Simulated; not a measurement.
# Charge state +1 of P_C in SiC (P6_3mc), part 2 of 2

Aim: the structure, spin and electronic states of P_C in SiC (P6_3mc) with charge +1. The model is a cell of 108 host atoms with 1 C taken out and 1 P put in.

Plane-wave PAW DFT, r2SCAN; relaxation and single points of a defect supercell at fixed charge in a uniform background.

So far: Set-up; Relaxing the atoms, r2SCAN.

## Step 3: Single point

Level of this step: plane-wave PAW DFT, r2SCAN; single point of a charged defect supercell on the structure relaxed with r2SCAN; PAW set soft_1.

Defect states can disperse in a cell of this size, so the energy is taken again at a 2×2×2 shifted mesh, on the relaxed structure. This run also reports how far each state near the gap is spread.

The sampling is now a 2×2×2 shifted mesh.

The input, qp1.point/input.yaml:

```yaml
crystal:
  checkpoint: "../qp1.relax.run"
  host: checkpoint
total_charge: 1
basis:
  ecutwfc: 500
  xc_grid: 2
hamiltonian:
  xc: r2scan
  pseudopotentials: { kind: paw, paw: { folder: soft_1 } }
kpoints:
  mp_grid: { grid: [2, 2, 2], shift: [0.5, 0.5, 0.5] }
scf:
  occupations: { method: fermi_dirac, width: 0.01 }
  max_iter: 100
output:
  forces: true
  eigenvalues: true
  charged_corrections:
    epsilon: [7.09, 7.09, 7.35]
    static_epsilon: [10.43, 10.43, 10.95]
    defect_position: [0.555556, 0.444444, 0.541528]
  eigenstates: { localisation: true }
  populations: true
  band_densities: [{ bands: [v1, v1] }, { bands: [c1, c1] }]
  write_density: true
  write_potential: true
  volumetric_format: npy
checkpoint:
  read: "../qp1.relax.run"
  write: "../qp1.point.run"
  compress: false
  write_wavefunctions: false
  write_every: 100000
```

Command:

```bash
> dft run input.yaml --threads 4 --pin off --max-ram 15073MiB --backend cpu --events-out ev --progress --plain --runs-dir out
```

Numbers of over 12 decimals in the logs are rounded to 6 here.

The log of the run:

```text
[...]
crystal.checkpoint: the structure is that of <dir>, a `relax` run, at its step 7: its result, under r2scan at a charge of 1 e; 108 atoms read, 0 with a starting moment; crystal.structure_sha256 for this input is
[...]
Crystal: 108 atoms, lattice volume = 1116.095 Å³
Basis set: ecut = 500 eV, 28399 PW (Γ), exchange–correlation on 144×144×240 points (8 copies of the dense FFT grid, shifted against one another)
Bands: 324, of which v1, the nominal top of the filled ones, is band 216 counted from 1 (215 counted from 0)
Symmetry: 1 space group operations
[...]
k-points: 4 of 8 (time reversal used)
[...]
SCF iter   6: F=-48648.279738 eV  HF=-48648.279738 eV  |F-HF|=1.15e-8  |Δ(HF+E_count)|=   5.38e-8  Δρ=1.73e-6  dr2=3.72e-8  dr2_τ=3.72e-9  ethr=2.31e-11  ⟨swp⟩=15.2  Hψ=10316  notcnv=0
SCF 1 converged in 6 iterations: F = -48648.279738 eV  dr2 = 3.72e-8
[...]
SCF converged after 6 iterations
Free energy (F): -48648.279738 eV
[...]
Internal energy: -48648.279738 eV  (E = F + TS)
E sigma→0 (E₀):  -48648.279738 eV
Fermi energy:    10.740391 eV
[...]
--- Forces (eV/Å), atoms counted from 1 ---
  atom   1  Si     0.04070995    -0.02681280     0.03269616
  atom   2  Si    -0.04684657     0.01526959     0.03451593
  [... 8 atoms left out ...]
  atom  11  C     -0.08309711     0.01101448    -0.05414472
  [... 11 atoms left out ...]
  atom  23  C     -0.03231639     0.02942201    -0.03486832
  [... 23 atoms left out ...]
  atom  47  C     -0.00486858     0.04683602    -0.02893321
  [... 3 atoms left out ...]
  atom  51  Si     0.05553751    -0.03390635     0.02279195
  [... 1 atom left out ...]
  atom  53  Si     0.04780708     0.00764341     0.02812049
  [... 5 atoms left out ...]
  atom  59  P      0.00730311    -0.00530998     0.02129418
  [... 11 atoms left out ...]
  atom  71  C     -0.04307868     0.00798333    -0.04042133
  [... 17 atoms left out ...]
  atom  89  Si     0.04302280    -0.02019761     0.05222093
  [... 5 atoms left out ...]
  atom  95  C     -0.04842642    -0.02545055    -0.03209359
  [... 5 atoms left out ...]
  atom 101  Si     0.01680102    -0.04420615     0.02623098
  [... 7 atoms left out ...]
  max |Σ_I F_I| component: 4.37e-2 eV/Å
[...]
F Makov-Payne    = n/a  (the rows are of the electrons' constant alone; dft place-levels tells what screens the charge)
[...]
--- Band table (eV) ---
[...]
[... further k-points left out ...]
--- Löwdin populations: 108 sites ---
  site symbol       q [e]
     0     Si      2.9253
     1     Si      2.9247
  [... 8 atoms left out ...]
    10      C      4.9698
  [... 11 atoms left out ...]
    22      C      4.9693
  [... 23 atoms left out ...]
    46      C      4.9690
  [... 3 atoms left out ...]
    50     Si      3.0666
  [... 1 atom left out ...]
    52     Si      3.0702
  [... 5 atoms left out ...]
    58      P      5.0532
  [... 11 atoms left out ...]
    70      C      4.9692
  [... 17 atoms left out ...]
    88     Si      3.0724
  [... 5 atoms left out ...]
    94      C      4.9689
  [... 5 atoms left out ...]
   100     Si      3.0703
  [... 7 atoms left out ...]
  spilling = 0.010271 (of n_electrons = 432.000000)
--- Band densities, each state counted as filled ---
  window                                       electrons  max residual (eV)  cut levels
  bands: [v1, v1]                               2.000000             3.2e-9           0
  bands: [c1, c1]                               2.000000             2.3e-4           0
```

Elapsed: 74 s, on 4 threads of Intel Xeon 6975P-C (Granite Rapids), shared host; peak memory 8.1 GiB; 4.8 min of CPU time.

Under r2SCAN at a 2×2×2 shifted mesh the largest force component on this structure is 0.10 eV/Å, so it isn't at rest in these settings.

States next to the filling edge at the first k-point, on the run's own zero (eigenstates.tsv). The participation number counts the atoms that a state is spread over, of 108; bands count from 0.

```csv
spin,band,energy (eV),occupation,participation,largest share on,share
both,210,8.777,2.00,70.9,C84,0.03
both,211,8.902,2.00,72.2,C92,0.02
both,212,9.018,2.00,74.1,C79,0.03
both,213,9.039,2.00,72.5,C48,0.03
both,214,9.117,2.00,80.3,C24,0.02
both,215,9.251,2.00,79.9,C72,0.02
both,216,12.196,0.00,71.2,Si51,0.04
both,217,12.312,0.00,90.4,P59,0.02
both,218,12.579,0.00,81.5,Si64,0.02
both,219,12.631,0.00,86.1,Si52,0.02
both,220,12.813,0.00,92.1,P59,0.03
```

Under r2SCAN at the first k-point of a 2×2×2 shifted mesh, the highest filled state is spread over 80 of 108 atoms, and the lowest empty one, 2.95 eV above it, is spread over 71 of 108 atoms.

Valence electrons by atom (Löwdin), nearest atoms first, with the excess over far atoms of the same element, which can also hold differences between inequivalent host sites (the log counts sites from 0):

```csv
atom,distance from the centre (Å),electrons,excess
P59,0.02,5.053,-
Si89,2.12,3.072,0.138
Si53,2.13,3.070,0.136
Si101,2.13,3.070,0.136
Si51,2.16,3.067,0.133
C11,3.11,4.970,-0.005
C47,3.11,4.969,-0.006
C23,3.11,4.969,-0.006
```

Smooth density of the highest filled band in the ac plane at fractional y = 0.444, through the centre, with atoms of Si and C and P within 0.45 Å of it.

Values in units of 1e-2 Å⁻³, 13 rows by 16 columns, each cell a mean:
```
0.1 0.1 0.0 0.0 0.0 0.1 0.1 0.0 0.0 0.0 0.0 0.1 0.1 0.0 0.0 0.0
0.3 0.5 0.1 0.0 0.0 0.2 0.5 0.3 0.0 0.0 0.1 0.4 0.4 0.1 0.0 0.0
0.1 0.2 0.1 0.0 0.0 0.1 0.2 0.1 0.0 0.0 0.0 0.1 0.1 0.0 0.0 0.0
0.2 0.1 0.0 0.0 0.1 0.1 0.1 0.1 0.0 0.0 0.1 0.2 0.1 0.0 0.0 0.1
0.1 0.1 0.1 0.1 0.1 0.1 0.1 0.1 0.2 0.2 0.1 0.1 0.1 0.1 0.1 0.1
0.0 0.1 0.4 0.7 0.3 0.0 0.0 0.3 0.5 0.3 0.1 0.0 0.1 0.4 0.6 0.2
0.1 0.0 0.1 0.3 0.3 0.1 0.0 0.1 0.2 0.3 0.3 0.1 0.0 0.1 0.3 0.3
0.1 0.1 0.1 0.0 0.0 0.1 0.1 0.1 0.0 0.0 0.0 0.1 0.1 0.0 0.0 0.0
0.2 0.2 0.1 0.0 0.1 0.1 0.2 0.2 0.1 0.1 0.1 0.2 0.2 0.1 0.0 0.1
0.1 0.0 0.1 0.5 0.7 0.1 0.0 0.0 0.3 0.7 0.2 0.0 0.0 0.1 0.7 0.4
0.1 0.1 0.7 1.2 0.6 0.2 0.1 0.4 1.0 0.7 0.3 0.1 0.2 0.9 1.0 0.4
0.1 0.2 0.1 0.1 0.0 0.1 0.2 0.1 0.0 0.0 0.1 0.2 0.1 0.1 0.0 0.0
0.6 0.5 0.1 0.0 0.1 0.4 0.6 0.2 0.0 0.0 0.3 0.7 0.3 0.0 0.0 0.1
```
Columns run along a (9.2 Å), rows up along c (15.1 Å). Atoms in or near the plane, at fractional coordinates: Si at (0.22, 0.33), Si at (0.22, 0.67), C at (0.22, 0.21), C at (0.22, 0.54), Si at (0.56, 0.33), Si at (0.56, 0.68), C at (0.56, 0.21), P at (0.56, 0.54), Si at (0.89, 0.33), Si at (0.89, 0.67), C at (0.89, 0.21), C at (0.89, 0.54).

Smooth density of the lowest empty band in the ac plane at fractional y = 0.444, through the centre, with atoms of Si and C and P within 0.45 Å of it.

Ten steps, logarithmic in the rise over the least value, from '0' (0.01 × 1e-2 Å⁻³) to '9' (2.93 × 1e-2 Å⁻³), each cell a mean:
```
21122222211233333321111122
22222112233333333321100112
12221101234321111233210001
21234333332345555323333333
42355555432578887641345555
42356665421579998741356666
41356766543368997523456776
44444445555433456655543455
55554235554443356666553244
44443344443345556555432344
32346655431366556433356665
44457765555677555335567665
45543323566655422355553223
34321001345543212334321112
11111111122222221111111111
32233212222343223321121123
32232112233443113321111023
11111222222223542101122221
10124532111135764100123553
11112111111011211222211121
22221001222211112344321001
11110000111110011233210000
00000000011100000011100000
11111111111222222211111111
```
Columns run along a (9.2 Å), rows up along c (15.1 Å). Atoms in or near the plane, at fractional coordinates: Si at (0.22, 0.33), Si at (0.22, 0.67), C at (0.22, 0.21), C at (0.22, 0.54), Si at (0.56, 0.33), Si at (0.56, 0.68), C at (0.56, 0.21), P at (0.56, 0.54), Si at (0.89, 0.33), Si at (0.89, 0.67), C at (0.89, 0.21), C at (0.89, 0.54).

Electrostatic potential energy in the ac plane at fractional y = 0.444, through the centre, with atoms of Si and C and P within 0.45 Å of it. With pseudopotentials it is smooth inside the atoms' cores, unlike the true potential.

Values in eV, 13 rows by 16 columns, each cell a mean:
```
  7   7  10  12  11   8   6   9  12  12  10   7   8  11  12  11
  6   6  11  13  12   8   5   9  12  13  10   5   7  11  13  11
  6   5   9  11  11   8   5   8  10  10   9   5   7  10  11  10
 10  10   3  -7  -3   8  10   3 -11 -11   1   9   9  -1  -7   1
  9   9  -9 -13 -16   4  11   3 -12 -12   0  11   7 -15 -12 -12
 10  10   1 -18  -8  10  11   1 -21 -22  -2  10  11  -4 -19  -2
  2   2   4  -6   1   6   5   4 -10 -11   3   5   5   2  -6   3
 10  10   9   6   8  10  10  10   6   6  10  10  10   8   6   9
  8   8 -12 -14 -18   4   9  -2 -19 -17  -5   9   6 -18 -13 -15
 11  11   3 -13  -5  10  11   8  -9 -11   7  11  10  -2 -14   1
  4   4   0 -20 -10   5   2   5 -15 -17   4   3   5  -7 -20  -3
  8   8  11  13  12  10   8  10  12  13  11   8   9  12  13  12
  5   4  10  12  12   7   3   8  12  12   9   4   6  11  12  11
```
Columns run along a (9.2 Å; values clipped at the 3rd and 97th percentile), rows up along c (15.1 Å). Atoms in or near the plane, at fractional coordinates: Si at (0.22, 0.33), Si at (0.22, 0.67), C at (0.22, 0.21), C at (0.22, 0.54), Si at (0.56, 0.33), Si at (0.56, 0.68), C at (0.56, 0.21), P at (0.56, 0.54), Si at (0.89, 0.33), Si at (0.89, 0.67), C at (0.89, 0.21), C at (0.89, 0.54).

From the caveats of place-levels on the r2SCAN run of this state at a 2×2×2 shifted mesh, each cut to its opening words:

- charge +1: how wide its charge is, is not read beside other atoms or cores, and a band state would take no correction

## Step 4: Results

```yaml
charge: +1
total_moment: none, the run has no spin polarisation
energy_gained_in_the_first_finished_relaxation_of_this_state_as_set_up: 8.95 eV, from the randomly displaced start
largest_displacement_from_the_ideal_sites: 0.27 Å
neighbours_of_p59: Si 2.13, Si 2.14, Si 2.14, Si 2.14, C 3.11, C 3.11, C 3.11, C 3.11, C 3.11, C 3.11, C 3.12, C 3.13, C 3.13, C 3.15 Å
move_of_p59_off_its_site: 0.02 Å
highest_filled_state_at_the_first_k_point: spread over 80 of 108 atoms
lowest_empty_state_at_the_first_k_point: 2.95 eV above it, spread over 71 of 108 atoms
```

In words: At charge +1 the cell relaxes by 8.95 eV from its start (a figure that depends in part on that start) in its first finished relaxation; after the last one (r2SCAN) atoms stand up to 0.27 Å from the ideal sites; at the first k-point the highest filled state is spread over 80 of 108 atoms and the lowest empty one lies 2.95 eV above it. place-levels (r2SCAN) holds charge +1 at 0 μB, and puts (+1/0) at 2.42 eV above the valence top, with a gap of 2.37 eV. The energy fell by 8.954 eV from the randomly displaced start; against the sites as typed, Si51 ends farthest off, by 0.27 Å, once the mean shift is taken out. Against a neutral run at the same places, place-levels reads the difference in charge as wide (3.27 Å where it is widest against the cell, wide from 1.39 Å); the carrier so read can be that of either run. Keep in mind: r2SCAN makes the gap too small and tends to spread out bound carriers; force components of up to 0.10 eV/Å remain in a run at the final settings.

[Logs are printed without paths, hosts, clocks, repeated set-up lines and the standing remarks that a program may print on its own settings, such as how far it seeks lower states.]

[Hosts, paths, dates, database ids (printed as entryN), source tags and the programs' standing remarks are cut or masked in the printed files.]

[A defect's name tells the site on which it was built; relaxed atoms can leave that site.]

[For some hosts the program warned that the k-mesh of the response run may be too coarse for force constants and the static dielectric constant; such warnings are not shown here.]
